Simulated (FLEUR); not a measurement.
# How the basis cutoff moves the magnetism of CeIn3, part 2 of 2

Wanted: the cheapest choice of the basis cutoff that holds the magnetic results of CeIn3.

FLEUR MaX-R8.1; PBE with U = 6.7 eV, J = 0.7 eV on Ce f; all-electron FLAPW, Dirac cores, scalar-relativistic bands.

So far, largest spin moment in the muffin-tin sphere (μB): step 2 (rung 1 (Kmax 2.16 1/bohr), start ferro +) 0.959; step 3 (kmax 2.7 1/bohr, gmax 8.1 1/bohr) 1.02; step 4 (kmax 3.24 1/bohr, gmax 9.7 1/bohr) 1.02; step 5 (kmax 3.78 1/bohr, gmax 11.3 1/bohr) 1.02.

### Step 6. Rung 5 (Kmax 4.32 1/bohr), start ferro +

The input, inp.xml:

```
<?xml version="1.0" encoding="UTF-8" standalone="no"?>
<fleurInput fleurInputVersion="0.39">
   <comment>
      CeIn3
   </comment>
   <calculationSetup>
      <cutoffs Kmax="4.32" Gmax="13.0" GmaxXC="13.0" numbands="0"/>
      <scfLoop itmax="130" minDistance="0.0001" maxIterBroyd="15" imix="Anderson" alpha="0.05" precondParam="0.0" spinf="2.0" sdNocoIR="T"/>
      <coreElectrons ctail="T" frcor="F" kcrel="0" coretail_lmax="0"/>
      <xcFunctional name="pbe" relativisticCorrections="F"/>
      <magnetism jspins="2"/>
      <soc l_soc="F" theta="0.0" phi="0.0" spav="F"/>
      <expertModes spex="0" secvar="F"/>
      <geometryOptimization l_f="F" forcealpha="1.0" forcemix="BFGS" epsdisp="0.00001" epsforce="0.00001"/>
      <ldaU l_linMix="F" mixParam="0.05" spinf="1.0"/>
   </calculationSetup>
   <cell>
      <bzIntegration valenceElectrons="51.0" mode="hist" fermiSmearingEnergy="0.00183747">
         <kPointListSelection listName="default-1"/>
         <xi:include xmlns:xi="http://www.w3.org/2001/XInclude" href="kpts.xml"> </xi:include>
      </bzIntegration>
      <xi:include xmlns:xi="http://www.w3.org/2001/XInclude" href="sym.xml"> </xi:include>
      <bulkLattice scale="1.0">
         <bravaisMatrix>
            <row-1>    8.8642139217062041     0.0000000000000000     0.0000000000000000</row-1>
            <row-2>    0.0000000000000000     8.8642139217062041     0.0000000000000000</row-2>
            <row-3>    0.0000000000000000     0.0000000000000000     8.8642139217062041</row-3>
         </bravaisMatrix>
      </bulkLattice>
   </cell>
   <atomSpecies>
      <species name="Cerium (Ce1.000" element="Ce" atomicNumber="58">
         <mtSphere radius="2.8" gridPoints="925" logIncrement="0.014"/>
         <atomicCutoffs lmax="10" lnonsphr="8"/>
         <electronConfig flipSpins="F">
            <coreConfig>(1s1/2) (2s1/2) (2p1/2) (2p3/2) (3s1/2) (3p1/2) (3p3/2) (4s1/2) (3d3/2) (3d5/2) (4p1/2) (4p3/2) (4d3/2) (4d5/2)</coreConfig>
            <valenceConfig>(5s1/2) (5p1/2) (5p3/2) (6s1/2) (5d3/2) (5d5/2) (4f5/2) (4f7/2)</valenceConfig>
            <stateOccupation state="(5d3/2)" spinUp="0.2" spinDown="0.2"/>
            <stateOccupation state="(5d5/2)" spinUp="0.3" spinDown="0.3"/>
            <stateOccupation state="(4f5/2)" spinUp="0.4285714285714" spinDown="0.0"/>
            <stateOccupation state="(4f7/2)" spinUp="0.5714285714286" spinDown="0.0"/>
         </electronConfig>
         <energyParameters s="6" p="6" d="5" f="4"/>
         <ldaU l="3" U="6.7" J="0.7" l_amf="F"/>
         <lo type="SCLO" l="0" n="5" eDeriv="0"/>
         <lo type="SCLO" l="1" n="5" eDeriv="0"/>
      </species>
      <species name="Indium (In)" element="In" atomicNumber="49">
         <mtSphere radius="2.8" gridPoints="925" logIncrement="0.014"/>
         <atomicCutoffs lmax="10" lnonsphr="8"/>
         <electronConfig flipSpins="F">
            <coreConfig>(1s1/2) (2s1/2) (2p1/2) (2p3/2) (3s1/2) (3p1/2) (3p3/2) (4s1/2) (3d3/2) (3d5/2) (4p1/2) (4p3/2)</coreConfig>
            <valenceConfig>(5s1/2) (4d3/2) (4d5/2) (5p1/2) (5p3/2)</valenceConfig>
            <stateOccupation state="(5p1/2)" spinUp="0.166667" spinDown="0.166667"/>
            <stateOccupation state="(5p3/2)" spinUp="0.333333" spinDown="0.333333"/>
         </electronConfig>
         <energyParameters s="5" p="5" d="5" f="4"/>
         <lo type="SCLO" l="2" n="4" eDeriv="0"/>
      </species>
   </atomSpecies>
   <atomGroups>
      <atomGroup species="Cerium (Ce1.000">
         <relPos label="                   1">.0000000000 .0000000000 .0000000000</relPos>
         <force calculate="T" relaxXYZ="TTT"/>
      </atomGroup>
      <atomGroup species="Indium (In)">
         <relPos label="                   2">.0000000000 1.000/2.000 1.000/2.000</relPos>
         <relPos label="                   3">1.000/2.000 .0000000000 1.000/2.000</relPos>
         <relPos label="                   4">1.000/2.000 1.000/2.000 .0000000000</relPos>
         <force calculate="T" relaxXYZ="TTT"/>
      </atomGroup>
   </atomGroups>
   <output dos="F" band="F" slice="F">
      <bandDOS minEnergy="-.5*Htr" maxEnergy="0.5*Htr" sigma="0.015" storeEVData="T"/>
      <plotting iplot="0" polar="F">
         <plot TwoD="T" vec1="  1.0  0.0  0.0" vec2="  0.0  1.0  0.0" vec3="  0.0  0.0  1.0" zero="  0.0  0.0  0.0" file="plot"/>
      </plotting>
      <moessbauerParams electricFieldGradient="F" isomerShift="F" coreHyperfine="F" valenceHyperfine="F"/>
   </output>
</fleurInput>
```

The input, crystal.txt:

```
CeIn3
&input film=F cartesian=F /
4.69074000000  0.00000000000  0.00000000000
0.00000000000  4.69074000000  0.00000000000
0.00000000000  0.00000000000  4.69074000000
1.8897261246
1.0 1.0 1.0

4
58 0.00000000000  0.00000000000  0.00000000000 : 1.000
49 0.00000000000  0.50000000000  0.50000000000
49 0.50000000000  0.00000000000  0.50000000000
49 0.50000000000  0.50000000000  0.00000000000

&kpt div1=6 div2=6 div3=6 gamma=T /
```

Command:

```console
OMP_NUM_THREADS=1 inpgen -f crystal.txt > inpgen.log  # inp.xml is then edited as shown
OMP_NUM_THREADS=1 mpirun -n 4 fleur_MPI > fleur.log
```

Log:

```text
[banner, memory and clock lines left out]
Welcome to FLEUR        (www.flapw.de)
      MaX-Release 8.1          (www.max-centre.eu)

 ========== k-point set info ==========
 Selected k-point list: default-1
 k-point list type: mesh
 6 x 6 x 6
 Number of k points: 20

 [... set-up left out ...]
 Iteration:     1   Distance:      13.12530221 me/bohr^3
 Iteration:     2   Distance:      12.38620685 me/bohr^3
 Iteration:     3   Distance:       4.91424895 me/bohr^3
 Iteration:     4   Distance:       1.80422166 me/bohr^3
 Iteration:     5   Distance:       0.78231808 me/bohr^3
[...]
[... left out ...]
            <freeEnergy value="-26515.3305479214"/>
            <extrapolationTo0K value="-26515.3303213376"/>
         </totalEnergy>
         [... left out ...]
         <ldaUDensityMatrixConvergence>
            <distance spin="1" distance="0.000003"/>
            <distance spin="2" distance="0.000000"/>
         </ldaUDensityMatrixConvergence>
         <densityConvergence units="me/bohr^3">
            <chargeDensity spin="1" distance="0.0000551144"/>
            <chargeDensity spin="2" distance="0.0000456312"/>
            <overallChargeDensity distance="0.0000783314"/>
            <spinDensity distance="0.0000640609"/>
         </densityConvergence>
      </iteration>
```

Wall time 2.4 min (4 MPI ranks of Arm Neoverse N1, shared host); peak memory 0.4 GiB; 9.7 min of CPU time.

Numbers from this step:

```
free energy                                                       : -721518.9010 eV
program's band gap on this mesh (in a metal only a level spacing) : 0.09379 eV
magnetization                                                     : 1.059 μB
final state                                                       : ferromagnetic
largest moment                                                    : 1.020 μB
```

The largest moment is that of rung 4, at 2.2 times its CPU time.

### Step 7. Side by side

Ladder, by row:

```csv
rung,Kmax (1/bohr),state from the first start,"moment, first (μB)","CPU time (s), all starts"
1,2.16,ferromagnetic,0.9594,73.47
2,2.7,ferromagnetic,1.017,91.05
3,3.24,ferromagnetic,1.02,154.1
4,3.78,ferromagnetic,1.02,270
5,4.32,ferromagnetic,1.02,584.4
```

### Step 8. What came out

```json
{
  "range of the moment in the table, first start": "0.959 to 1.02 μB",
  "range of CPU time": "73 s to 9.7 min",
  "first rung from which all stay within 0.03 μB of the last": "2"
}
```

**Reading.** From rung 2 on the result stays within 0.0034 μB of the last rung, inside the margin of 0.03 μB set for it, at 16 % of the last rung's cost. Only the parallel order fits this cell, so the ladder says nothing of other orders. Open f shells have many stationary orbital fillings, so the state need not be the lowest, and spin-only moments miss the orbital part.

[Logs and program files are shortened in this print: banners, set-up blocks, solver, clock and traceback lines can be left out without a mark of their own.]

[Logs are printed without paths, hosts, clocks, repeated set-up lines and the standing remarks that a program may print on its own settings, such as how far it seeks lower states.]

[Hosts, paths, dates, database ids (printed as entryN), source tags and the programs' standing remarks are cut or masked in the printed files.]

[Where a cell is said to come from a database of computed structures, the database is the Materials Project.]
